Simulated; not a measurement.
# Charge state +2 of Sb_Zn in ZnS (F-43m)

Wanted: the geometry of Sb_Zn at charge +2 in ZnS (F-43m), and the states that it brings. We take a cell of 54 host atoms with 1 Zn taken out and 1 Sb put in.

Program: an electronic-structure code. Level of theory: plane-wave PAW DFT, r2SCAN; relaxation and single points of a defect supercell at fixed charge in a uniform background. Results are calculated unless marked as measured.

### 1. The structure

The cell holds 54 atoms: 26 Zn, 27 S and 1 Sb. Its edges and angles: a = 11.435 Å, b = 11.435 Å, c = 11.435 Å, α = 60.0°, β = 60.0°, γ = 60.0°. It derives from ZnS (space group F-43m). Nearest the centre at fractional (0.667, 0.333, 0.667): Sb47 at 0.00 Å, S22 at 2.33 Å, S40 at 2.33 Å, S24 at 2.33 Å, S28 at 2.33 Å, Zn43 at 3.81 Å, Zn35 at 3.81 Å, Zn11 at 3.81 Å. The cell carries charge +2.

The host's dielectric constants go in as inputs: 6.09 for the electrons alone, 9.21 with the ions, computed on the host (DFPT, PBEsol, on the r2SCAN cell), and a cell off the functional's own equilibrium shifts the ionic part.

The cell's shortest repeat is 11.4 Å.

Spin is on, and the cell's moment is fixed at 1 μB.

### 2. Geometry, r2SCAN

Each atom starts 0.05 Å or so off its site in a random direction: a symmetric start keeps its symmetry, and would miss off-centre moves and Jahn–Teller distortions. Forces are taken at one point at (¼, ¼, ¼). The cell holds 2 electrons fewer than the neutral one, with a uniform background that keeps it neutral on the whole. The electron count is odd, so at least one spin is unpaired; this run locks the moment at 1 μB.

File qp2_M1.relax/input.yaml:

```yaml
crystal:
  lattice:
    - [0.0, 8.08548368, 8.08548368]
    - [8.08548368, 0.0, 8.08548368]
    - [8.08548368, 8.08548368, 0.0]
  atoms:
    - { symbol: Zn, position: [0.0, 0.0, 0.0] }
    - { symbol: S, position: [0.25, 0.25, 0.25] }
    - { symbol: Zn, position: [0.0, 0.0, 0.33333333] }
    - { symbol: S, position: [0.25, 0.25, 0.58333333] }
    - { symbol: Zn, position: [0.0, 0.0, 0.66666667] }
    - { symbol: S, position: [0.25, 0.25, 0.91666667] }
    - { symbol: Zn, position: [0.0, 0.33333333, 0.0] }
    - { symbol: S, position: [0.25, 0.58333333, 0.25] }
    - { symbol: Zn, position: [0.0, 0.33333333, 0.33333333] }
    - { symbol: S, position: [0.25, 0.58333333, 0.58333333] }
    - { symbol: Zn, position: [0.0, 0.33333333, 0.66666667] }
    - { symbol: S, position: [0.25, 0.58333333, 0.91666667] }
    - { symbol: Zn, position: [0.0, 0.66666667, 0.0] }
    - { symbol: S, position: [0.25, 0.91666667, 0.25] }
    - { symbol: Zn, position: [0.0, 0.66666667, 0.33333333] }
    - { symbol: S, position: [0.25, 0.91666667, 0.58333333] }
    - { symbol: Zn, position: [0.0, 0.66666667, 0.66666667] }
    - { symbol: S, position: [0.25, 0.91666667, 0.91666667] }
    - { symbol: Zn, position: [0.33333333, 0.0, 0.0] }
    - { symbol: S, position: [0.58333333, 0.25, 0.25] }
    - { symbol: Zn, position: [0.33333333, 0.0, 0.33333333] }
    - { symbol: S, position: [0.58333333, 0.25, 0.58333333] }
    - { symbol: Zn, position: [0.33333333, 0.0, 0.66666667] }
    - { symbol: S, position: [0.58333333, 0.25, 0.91666667] }
    - { symbol: Zn, position: [0.33333333, 0.33333333, 0.0] }
    - { symbol: S, position: [0.58333333, 0.58333333, 0.25] }
    - { symbol: Zn, position: [0.33333333, 0.33333333, 0.33333333] }
    - { symbol: S, position: [0.58333333, 0.58333333, 0.58333333] }
    - { symbol: Zn, position: [0.33333333, 0.33333333, 0.66666667] }
    - { symbol: S, position: [0.58333333, 0.58333333, 0.91666667] }
    - { symbol: Zn, position: [0.33333333, 0.66666667, 0.0] }
    - { symbol: S, position: [0.58333333, 0.91666667, 0.25] }
    - { symbol: Zn, position: [0.33333333, 0.66666667, 0.33333333] }
    - { symbol: S, position: [0.58333333, 0.91666667, 0.58333333] }
    - { symbol: Zn, position: [0.33333333, 0.66666667, 0.66666667] }
    - { symbol: S, position: [0.58333333, 0.91666667, 0.91666667] }
    - { symbol: Zn, position: [0.66666667, 0.0, 0.0] }
    - { symbol: S, position: [0.91666667, 0.25, 0.25] }
    - { symbol: Zn, position: [0.66666667, 0.0, 0.33333333] }
    - { symbol: S, position: [0.91666667, 0.25, 0.58333333] }
    - { symbol: Zn, position: [0.66666667, 0.0, 0.66666667] }
    - { symbol: S, position: [0.91666667, 0.25, 0.91666667] }
    - { symbol: Zn, position: [0.66666667, 0.33333333, 0.0] }
    - { symbol: S, position: [0.91666667, 0.58333333, 0.25] }
    - { symbol: Zn, position: [0.66666667, 0.33333333, 0.33333333] }
    - { symbol: S, position: [0.91666667, 0.58333333, 0.58333333] }
    - { symbol: Sb, position: [0.66666667, 0.33333333, 0.66666667] }
    - { symbol: S, position: [0.91666667, 0.58333333, 0.91666667] }
    - { symbol: Zn, position: [0.66666667, 0.66666667, 0.0] }
    - { symbol: S, position: [0.91666667, 0.91666667, 0.25] }
    - { symbol: Zn, position: [0.66666667, 0.66666667, 0.33333333] }
    - { symbol: S, position: [0.91666667, 0.91666667, 0.58333333] }
    - { symbol: Zn, position: [0.66666667, 0.66666667, 0.66666667] }
    - { symbol: S, position: [0.91666667, 0.91666667, 0.91666667] }
  host:
    repeats: [3, 3, 3]
    atoms:
      - { symbol: Zn, position: [0.0, 0.0, 0.0] }
      - { symbol: S, position: [0.75, 0.75, 0.75] }
total_charge: 2
basis:
  ecutwfc: 500
  xc_grid: 2
hamiltonian:
  xc: r2scan
  pseudopotentials: { kind: paw, paw: { folder: soft_1 } }
kpoints:
  mp_grid: { grid: [1, 1, 1], shift: [0.25, 0.25, 0.25] }
magnetization:
  spin_polarized: true
  initial_magnetization: 1
  spin_locking: { lock_magnetization: hard }
scf:
  occupations: { method: fixed }
  max_iter: 80
output:
  forces: true
  charged_corrections:
    epsilon: 6.09
    static_epsilon: 9.21
    defect_position: [0.666667, 0.333333, 0.666667]
relax:
  f_tol: 0.02
  max_steps: 80
  random_displacement: { amplitude: 0.05, seed: 193 }
checkpoint:
  write: "../qp2_M1.relax.run"
  compress: false
  write_wavefunctions: true
  write_every: 100000
```

Launch:

```bash
dft run input.yaml --threads 4 --pin off --max-ram 15073MiB --backend cpu --events-out ev --progress --plain --runs-dir out
```

Numbers of over 12 decimals in the logs are rounded to 6 here.

Log:

```text
[... repeated set-up lines and file paths are left out, and long positions are rounded to six places ...]
Warning: This run holds its total moment fixed (magnetization.spin_locking.lock_magnetization: hard) and mixes its density by anderson or broyden (scf.mixing.algorithm, typed or taken by auto). [...]
Engine: dft, aarch64-unknown-linux-gnu
Pseudopotentials: kind: paw
Pseudopotential: Zn, paw, valence charge 12, recommended cutoff 500 eV (meta_gga), soft_1/Zn.paw
Pseudopotential: S, paw, valence charge 6, recommended cutoff 500 eV (meta_gga), soft_1/S.paw
Pseudopotential: Sb, paw, valence charge 15, recommended cutoff 500 eV (meta_gga), soft_1/Sb.paw
Functional definition: r2SCAN
  parameter k0 = 0.174
  parameter k1 = 0.065
  parameter a1 = 4.9479
  exchange = r2scan_x(k0 = k0, k1 = k1, a1 = a1)
  correlation = r2scan_c
Crystal: 54 atoms, lattice volume = 1057.178 Å³
Basis set: ecut = 500 eV, 26813 PW (Γ), exchange–correlation on 180×180×180 points (8 copies of the dense FFT grid, shifted against one another)
Bands: 298, of which v1, the nominal top of the filled ones, is band 244 counted from 1 (243 counted from 0)
Symmetry: 1 space group operations
k-points: 1
Non-local potential: Zn, projectors of the file, l = 0: 2, l = 1: 2, l = 2: 3, l = 3: 1
Non-local potential: S, projectors of the file, l = 0: 2, l = 1: 2, l = 2: 1
Non-local potential: Sb, projectors of the file, l = 0: 2, l = 1: 2, l = 2: 2, l = 3: 1
PAW form: soft (Blöchl's): semilocal exchange-correlation on the pseudo side does not see the compensation charge
PAW frozen core: Zn, regenerated for the run's functional (the file was generated under x = pbe(κ = 0.804, μ = 0.219515), c = pbe(β = 0.066725))
PAW frozen core: S, regenerated for the run's functional (the file was generated under x = pbe(κ = 0.804, μ = 0.219515), c = pbe(β = 0.066725))
PAW frozen core: Sb, regenerated for the run's functional (the file was generated under x = pbe(κ = 0.804, μ = 0.219515), c = pbe(β = 0.066725))
PAW one-centre angular grid: Zn, 590 points (default); XC on 160 Gauss nodes
PAW one-centre angular grid: S, 302 points (default); XC on 160 Gauss nodes
PAW one-centre angular grid: Sb, 590 points (default); XC on 160 Gauss nodes
Initial density: superposition of atomic densities (chi_scale 0.1, normalization cell, long waves kept (reshape's long-wave potential 0.18 eV rms))
Starting moments: Σ|m| = 1 μB on 54 of 54 sites
Initial wavefunctions: pseudopotential atomic-orbital guess
Functional: x = r2scan, c = r2scan; τ floored in thin density (d = 2e-4 eV/Å³)
SCF iter   1: F=—  HF=-117490.749670 eV  |F-HF|=—  |Δ(HF+E_count)|=         —  Δρ=3.69e-2 (↑3.42e-2 ↓3.69e-2)  dr2=3.85e1  dr2_τ=1.02e-1  dr2_m=4.48e-2  M=1.000 μB ∫|m|=1.032 μB  β_m=1.20  ethr=3.10e-3  ⟨swp⟩=5.0  Hψ=2178  notcnv=0  defer=98
preconditioner: auto → Resta (q_TF=auto, 2.398 Å⁻¹)  ε∞=5.2  [insulator: Δε(μ)=0.751 eV  Ē_g=12.236 eV  n_scr=258 (ndim 8)  ℏωp=24.9 eV  f_vac=0.000  ε∞_Penn≈5.2]
spin=Collinear: Resta preconditioning applied to the charge; magnetization (m = ρ↑ − ρ↓) channel mixes plain (no charge-response kernel on spin).
SCF iter   2: F=—  HF=-117484.454649 eV  |F-HF|=—  |Δ(HF+E_count)|=    6.30e0  Δρ=1.89e-2 (↑1.89e-2 ↓1.86e-2)  dr2=1.38e1  dr2_τ=1.75e-2  dr2_m=2.57e-3  M=1.000 μB ∫|m|=1.154 μB  β_m=1.20  ethr=3.10e-3  ⟨swp⟩=2.5  Hψ=1086  notcnv=0  defer=102  κ⁻¹=1.0e0(r=1)
SCF iter   3: F=—  HF=-117482.617651 eV  |F-HF|=—  |Δ(HF+E_count)|=    1.84e0  Δρ=6.00e-3 (↑6.00e-3 ↓5.99e-3)  dr2=2.08e0  dr2_τ=3.96e-3  dr2_m=2.12e-3  M=1.000 μB ∫|m|=1.233 μB  β_m=1.20  ethr=2.84e-3  ⟨swp⟩=4.0  Hψ=1118  notcnv=0  defer=101  κ⁻¹=1.8e-2(r=2)
SCF iter   4: F=—  HF=-117482.452615 eV  |F-HF|=—  |Δ(HF+E_count)|=   1.65e-1  Δρ=2.67e-3 (↑2.31e-3 ↓2.67e-3)  dr2=2.48e-1  dr2_τ=1.45e-3  dr2_m=3.46e-3  M=1.000 μB ∫|m|=1.197 μB  β_m=1.20  ethr=4.27e-4  ⟨swp⟩=3.5  Hψ=1114  notcnv=0  defer=105  κ⁻¹=5.2e-3(r=3)
SCF iter   5: F=—  HF=-117482.510553 eV  |F-HF|=—  |Δ(HF+E_count)|=   5.79e-2  Δρ=2.09e-3 (↑2.09e-3 ↓1.96e-3)  dr2=1.34e-1  dr2_τ=3.70e-4  dr2_m=1.77e-4  M=1.000 μB ∫|m|=1.197 μB  β_m=1.20  ethr=5.08e-5  ⟨swp⟩=4.0  Hψ=945  notcnv=0  defer=105  κ⁻¹=1.9e-3(r=4)
SCF iter   6: F=—  HF=-117482.510943 eV  |F-HF|=—  |Δ(HF+E_count)|=   3.90e-4  Δρ=6.36e-4 (↑5.43e-4 ↓6.36e-4)  dr2=1.19e-2  dr2_τ=7.49e-5  dr2_m=1.89e-4  M=1.000 μB ∫|m|=1.195 μB  β_m=1.20  ethr=2.75e-5  ⟨swp⟩=3.5  Hψ=990  notcnv=0  defer=105  κ⁻¹=2.6e-4(r=5)
SCF iter   7: F=—  HF=-117482.509445 eV  |F-HF|=—  |Δ(HF+E_count)|=   1.50e-3  Δρ=4.65e-4 (↑4.65e-4 ↓4.51e-4)  dr2=6.03e-3  dr2_τ=2.82e-5  dr2_m=1.23e-5  M=1.000 μB ∫|m|=1.197 μB  β_m=1.20  ethr=2.45e-6  ⟨swp⟩=2.0  Hψ=955  notcnv=0  defer=105  κ⁻¹=5.4e-5(r=6)
SCF iter   8: F=—  HF=-117482.513226 eV  |F-HF|=—  |Δ(HF+E_count)|=   3.78e-3  Δρ=2.03e-4 (↑2.03e-4 ↓1.92e-4)  dr2=9.30e-4  dr2_τ=4.31e-6  dr2_m=7.87e-6  M=1.000 μB ∫|m|=1.202 μB  β_m=1.20  ethr=1.24e-6  ⟨swp⟩=2.5  Hψ=1089  notcnv=0  defer=105  κ⁻¹=9.1e-6(r=7)
SCF iter   9: F=—  HF=-117482.514060 eV  |F-HF|=—  |Δ(HF+E_count)|=   8.34e-4  Δρ=2.14e-4 (↑2.13e-4 ↓2.14e-4)  dr2=9.71e-4  dr2_τ=2.20e-6  dr2_m=5.91e-7  M=1.000 μB ∫|m|=1.201 μB  β_m=1.20  ethr=1.91e-7  ⟨swp⟩=2.0  Hψ=898  notcnv=0  defer=105  κ⁻¹=2.3e-6(r=8)
SCF iter  10: F=—  HF=-117482.513770 eV  |F-HF|=—  |Δ(HF+E_count)|=   2.90e-4  Δρ=6.79e-5 (↑6.60e-5 ↓6.79e-5)  dr2=1.35e-4  dr2_τ=3.40e-7  dr2_m=4.89e-7  M=1.000 μB ∫|m|=1.200 μB  β_m=1.20  ethr=1.91e-7  ⟨swp⟩=2.0  Hψ=773  notcnv=0  defer=105  κ⁻¹=1.3e-6(r=8)
SCF iter  11: F=—  HF=-117482.513620 eV  |F-HF|=—  |Δ(HF+E_count)|=   1.50e-4  Δρ=2.51e-5 (↑2.48e-5 ↓2.51e-5)  dr2=1.78e-5  dr2_τ=7.40e-8  dr2_m=9.73e-8  M=1.000 μB ∫|m|=1.200 μB  β_m=1.20  ethr=2.78e-8  ⟨swp⟩=2.5  Hψ=908  notcnv=0  defer=105  κ⁻¹=2.5e-6(r=8)
SCF iter  12: F=—  HF=-117482.513642 eV  |F-HF|=—  |Δ(HF+E_count)|=   2.19e-5  Δρ=1.67e-5 (↑1.67e-5 ↓1.52e-5)  dr2=4.24e-6  dr2_τ=1.93e-8  dr2_m=1.06e-7  M=1.000 μB ∫|m|=1.200 μB  β_m=1.20  ethr=2.05e-9  ⟨swp⟩=4.5  Hψ=2056  notcnv=0  κ⁻¹=1.2e-5(r=8)
SCF iter  13: F=-117482.513651 eV  HF=-117482.513650 eV  |F-HF|=8.92e-7  |Δ(HF+E_count)|=   8.04e-6  Δρ=1.01e-5 (↑9.83e-6 ↓1.01e-5)  dr2=2.30e-6  dr2_τ=6.56e-9  dr2_m=1.82e-8  M=1.000 μB ∫|m|=1.200 μB  ethr=8.71e-10  ⟨swp⟩=3.0  Hψ=1571  notcnv=0
SCF 1 converged in 13 iterations: F = -117482.513651 eV  dr2 = 2.30e-6
  greatest PAW one-centre occupation: 0.996 electrons in one spin orbital (limit 2), on the Sb atom at site 46 (counted from 0), in its partial waves of l = 2
[...]
SCF iter   3: F=—  HF=-117484.406537 eV  |F-HF|=—  |Δ(HF+E_count)|=   1.05e-5  Δρ=6.93e-5 (↑6.80e-5 ↓6.93e-5)  dr2=9.17e-5  dr2_τ=3.42e-7  dr2_m=4.67e-8  M=1.000 μB ∫|m|=1.237 μB  β_m=1.20  ethr=4.82e-8  ⟨swp⟩=2.0  Hψ=931  notcnv=0  defer=100  κ⁻¹=5.1e-2(r=2)
SCF iter   4: F=—  HF=-117484.407193 eV  |F-HF|=—  |Δ(HF+E_count)|=   6.55e-4  Δρ=1.34e-5 (↑1.31e-5 ↓1.34e-5)  dr2=5.31e-6  dr2_τ=2.67e-8  dr2_m=2.15e-7  M=1.000 μB ∫|m|=1.237 μB  β_m=1.20  ethr=1.88e-8  ⟨swp⟩=2.0  Hψ=975  notcnv=0  defer=100  κ⁻¹=1.7e-3(r=3)
SCF iter   5: F=—  HF=-117484.407195 eV  |F-HF|=—  |Δ(HF+E_count)|=   2.84e-6  Δρ=7.67e-6 (↑7.66e-6 ↓7.67e-6)  dr2=2.51e-6  dr2_τ=7.93e-9  dr2_m=1.52e-8  M=1.000 μB ∫|m|=1.237 μB  β_m=1.20  ethr=1.09e-9  ⟨swp⟩=3.0  Hψ=1131  notcnv=0  defer=100  κ⁻¹=8.6e-4(r=4)
SCF iter   6: F=—  HF=-117484.407196 eV  |F-HF|=—  |Δ(HF+E_count)|=   5.39e-7  Δρ=3.75e-6 (↑3.75e-6 ↓3.47e-6)  dr2=4.28e-7  dr2_τ=4.37e-9  dr2_m=4.11e-8  M=1.000 μB ∫|m|=1.237 μB  β_m=1.20  ethr=5.16e-10  ⟨swp⟩=2.5  Hψ=984  notcnv=0  defer=100  κ⁻¹=4.0e-4(r=5)
SCF iter   7: F=—  HF=-117484.407196 eV  |F-HF|=—  |Δ(HF+E_count)|=   3.40e-7  Δρ=2.07e-6 (↑2.07e-6 ↓1.47e-6)  dr2=1.57e-7  dr2_τ=7.59e-10  dr2_m=6.51e-9  M=1.000 μB ∫|m|=1.237 μB  β_m=1.20  ethr=2.05e-11  ⟨swp⟩=5.0  Hψ=2420  notcnv=0  κ⁻¹=6.2e-5(r=6)
SCF iter   8: F=-117484.407196 eV  HF=-117484.407196 eV  |F-HF|=3.71e-9  |Δ(HF+E_count)|=   4.92e-8  Δρ=1.00e-6 (↑1.00e-6 ↓1.00e-6)  dr2=4.69e-8  dr2_τ=1.35e-10  dr2_m=2.74e-10  M=1.000 μB ∫|m|=1.237 μB  ethr=2.05e-11  ⟨swp⟩=4.5  Hψ=2043  notcnv=0
SCF 6 converged in 8 iterations: F = -117484.407196 eV  dr2 = 4.69e-8
relax step   6: F+E_penalty+E_count = -117484.40719635 eV  Δ(F+E_penalty+E_count) = -3.167e-4 eV  max|allowed force component| = 6.072e-3 eV/Å  Δτ_max = 0.0080 Å  (8 SCF iters, accepted)
NSCF: frozen V_eff on 1 k-points
the band table was solved once a step of the walk had ended and its energy, with any forces and stress, was formed, with the checks that follow a solve (2686 applications of the Hamiltonian). They found nothing against the state; [...]
iter 1 solved again at ethr=9.65e-12 eV; its pass at ethr=3.10e-3 eV (dr2=4.70e-8 eV) is discarded
SCF iter   1: F=—  HF=-117484.407196 eV  |F-HF|=—  |Δ(HF+E_count)|=         —  Δρ=1.00e-6 (↑1.00e-6 ↓1.00e-6)  dr2=4.69e-8  dr2_τ=1.35e-10  dr2_m=2.75e-10  M=1.000 μB ∫|m|=1.237 μB  β_m=1.20  ethr=9.65e-12  ⟨swp⟩=1.0  Hψ=1656  notcnv=0
SCF iter   2: F=-117484.407196 eV  HF=-117484.407196 eV  |F-HF|=5.47e-9  |Δ(HF+E_count)|=   4.02e-9  Δρ=7.45e-7 (↑7.45e-7 ↓7.40e-7)  dr2=2.73e-8  dr2_τ=6.10e-11  dr2_m=9.69e-12  M=1.000 μB ∫|m|=1.237 μB  ethr=9.64e-12  ⟨swp⟩=3.0  Hψ=1526  notcnv=0
SCF 7 converged in 2 iterations: F = -117484.407196 eV  dr2 = 2.73e-8
NSCF: frozen V_eff on 1 k-points
the band table was solved once a step of the walk had ended and its energy, with any forces and stress, was formed, with the checks that follow a solve (1831 applications of the Hamiltonian). They found nothing against the state; [...]
SCF converged after 2 iterations
Stability not checked: this state was not tested for a lower state beside it, because the mixer in use, unlike msr1, does not test its closes by its own steps (another_mixer; see scf.mixing.algorithm and scf.lower_state_search)
Magnetization: 1.0000 μB (244.0000 up, 243.0000 down)
Absolute magnetization: 1.2125 μB (∫|ρ↑−ρ↓|, with the PAW one-centre terms)
Spin contamination: 0.0064 ħ² per cell (⟨S²⟩ above its minimum at these occupations)
Per-site moments (μB) at R_I (Å): [(5.33124124401011e-5, 0.958131), (0.0033155, 0.949956), (3.569103627021144e-5, 0.953796), [... 51 left out ...]
Free energy (F): -117484.407196 eV
Harris-Foulkes:  -117484.407196 eV  (|F-HF|=5.47e-9)
Internal energy: -117484.407196 eV  (E = F + TS)
E sigma→0 (E₀):  -117484.407196 eV
Fermi energy:    6.061444 (↑ 6.061444, ↓ 5.768701) eV
--- Per-component energies (eV) ---
  E_band       = -186.270831
  E_kinetic    = 6805.998562
  E_local      = -60718.571192  (includes V_loc(G=0)·N_el)
  E_nonlocal   = 22794.627247
  E_hartree    = 23269.302085
  E_xc         = -4163.454279
  E_vxc        = -3816.781089  (∫ρ·V_xc dr)
  E_paw        = -71045.107044  (= ΣΔE_a)
  E_vpaw       = -11975.962957  (= ΣTr[D̂ρ^β])
  E_aug_tail   = 0.001905  (compensation charges beyond the density's cutoff)
  E_vtau       = 185.812759  (kinetic-family band-sum trace: ∫τ·v_τ [+ j·A + Jᵃ·Aᵃ] dr)
  E_ewald      = -34419.998797
  E_core_change = -7.205683  (= ΣΔE_core)
  E_smearing   = -0.000000  (= −TS)
  E_closure    = -0.000000  (closes the sum)
  E_deformation_potential = 24.244381  (in the stress; not in F)
  Σ components = -117484.407196   (vs F -117484.407196, Δ=0.00e0)
--- Forces (eV/Å), atoms counted from 1 ---
  atom   1  Zn     0.00134641     0.00054142     0.00220185
  atom   2  S     -0.00044186    -0.00081375     0.00049790
  [... 8 atoms left out ...]
  atom  11  Zn    -0.00140443     0.00362974     0.00316344
  [... 10 atoms left out ...]
  atom  22  S      0.00608017     0.00557852     0.00544851
  [... 1 atom left out ...]
  atom  24  S     -0.00181693    -0.00183617    -0.00410800
  atom  25  Zn     0.00018179    -0.00122857    -0.00022205
  [... 2 atoms left out ...]
  atom  28  S     -0.00031270    -0.00445333    -0.00024701
  [... 6 atoms left out ...]
  atom  35  Zn     0.00165431    -0.00028151    -0.00144468
  [... 4 atoms left out ...]
  atom  40  S     -0.00444775    -0.00058538    -0.00064700
  [... 2 atoms left out ...]
  atom  43  Zn     0.00408219     0.00295366    -0.00124984
  [... 3 atoms left out ...]
  atom  47  Sb     0.00017074    -0.00065152    -0.00038133
  [... 5 atoms left out ...]
  atom  53  Zn     0.00318961    -0.00210971     0.00154953
  [... 1 atom left out ...]
  max |Σ_I F_I| component: 7.45e-4 eV/Å
--- Charged-cell corrections in eV (Makov–Payne, q = +2.000 e, ε = 9.210) ---
  F (periodic)     = -117484.407196  (uncorrected; the corrections below are reported, never added to it)
  E_corr1          = +0.886569  (monopole, q²α_M/2εL)
  F Makov-Payne    = -117483.520628  (F + E_corr1; no measured alignment; for a localised charge, not one spread in a band: unchecked)
  no potential alignment in this run, which stands beside a crystal: run the host's input off dft write-host-input, and read the two finished runs by dft place-levels (neither reads a slab, a wire or a sheet, whose cell leaves a vacuum)
--- Band table (eV) ---
  k-point 0 ↑: bands = ["-24.7930", "-24.7856", "-24.7854", "-24.7619", [... 290 left out ...] "13.0268", "13.0269", "13.0295", "13.1112"]
  k-point 0 ↓: bands = ["-24.7128", "-24.7123", "-24.7122", "-24.6810", [... 290 left out ...] "13.0343", "13.0344", "13.0363", "13.1219"]
--- Relaxed structure (6 steps of the walk, 6 accepted, 0 SCFs on fresh bases) ---
  F+E_penalty+E_count = -117484.40719635 eV   max|allowed force component| = 6.072e-3 eV/Å
  atoms:
    - { symbol: Zn, position: [0.001128, -0.001657, 0.000875] }
    - { symbol: S, position: [0.251480, 0.248941, 0.251384] }
    [... 8 atoms left out ...]
    - { symbol: Zn, position: [0.004419, 0.337110, 0.670146] }
    [... 10 atoms left out ...]
    - { symbol: S, position: [0.578576, 0.245346, 0.578316] }
    [... 1 atom left out ...]
    - { symbol: S, position: [0.576675, 0.243441, 0.935565] }
    - { symbol: Zn, position: [0.319311, 0.337428, 0.005184] }
    [... 2 atoms left out ...]
    - { symbol: S, position: [0.576826, 0.602200, 0.576522] }
    [... 6 atoms left out ...]
    - { symbol: Zn, position: [0.319407, 0.672061, 0.670431] }
    [... 4 atoms left out ...]
    - { symbol: S, position: [0.935509, 0.243558, 0.576483] }
    [... 2 atoms left out ...]
    - { symbol: Zn, position: [0.670396, 0.337086, 0.004261] }
    [... 3 atoms left out ...]
    - { symbol: Sb, position: [0.667255, 0.333959, 0.667209] }
    [... 5 atoms left out ...]
    - { symbol: Zn, position: [0.670434, 0.671154, 0.670128] }
    [... 1 atom left out ...]
```

The job ended after 7.8 min (4 threads of Arm Neoverse V1, shared host; peak memory 5 GiB; 31 min of CPU time).

The steps of the relaxation:

```csv
step,energy less that of the first step (eV),largest force component (eV/Å)
1,0.0000,1.5892
2,-1.6492,0.4653
3,-1.8851,0.0884
4,-1.8923,0.0398
5,-1.8932,0.0215
6,-1.8935,0.0061
```

The atoms that moved most (Å, from the sites as typed, ahead of the random displacement, the mean shift of all atoms taken out):

```
atom      dx      dy      dz  length
 S24   0.101   0.101  -0.107   0.179
 S40  -0.106   0.099   0.100   0.176
 S28   0.099  -0.106   0.100   0.176
 S22  -0.077  -0.077  -0.076   0.133
Zn25   0.077  -0.069  -0.081   0.131
 Zn9  -0.080  -0.071   0.076   0.131
Zn51  -0.070  -0.080   0.076   0.131
Zn37  -0.069   0.076  -0.080   0.131
```

The largest force component ends at 0.0061 eV/Å, within the tolerance of 0.02 eV/Å. The energy fell by 1.89 eV, counted from the randomly displaced start.

Neighbours of Sb47 at the end:

```
atom  distance (Å)
 S22         2.485
 S28         2.504
 S40         2.505
 S24         2.506
Zn43         3.890
Zn11         3.890
Zn53         3.891
Zn37         3.922
 Zn5         3.922
Zn25         3.922
Zn35         3.923
 Zn9         3.924
Zn51         3.924
Zn41         3.932
Zn29         3.932
Zn45         3.933
```

(Continued in part 2 of 2.)

[Logs are printed without paths, hosts, clocks, repeated set-up lines and the standing remarks that a program may print on its own settings, such as how far it seeks lower states.]

[Hosts, paths, dates, database ids (printed as entryN), source tags and the programs' standing remarks are cut or masked in the printed files.]

[A defect's name tells the site on which it was built; relaxed atoms can leave that site.]

[For some hosts the program warned that the k-mesh of the response run may be too coarse for force constants and the static dielectric constant; such warnings are not shown here.]
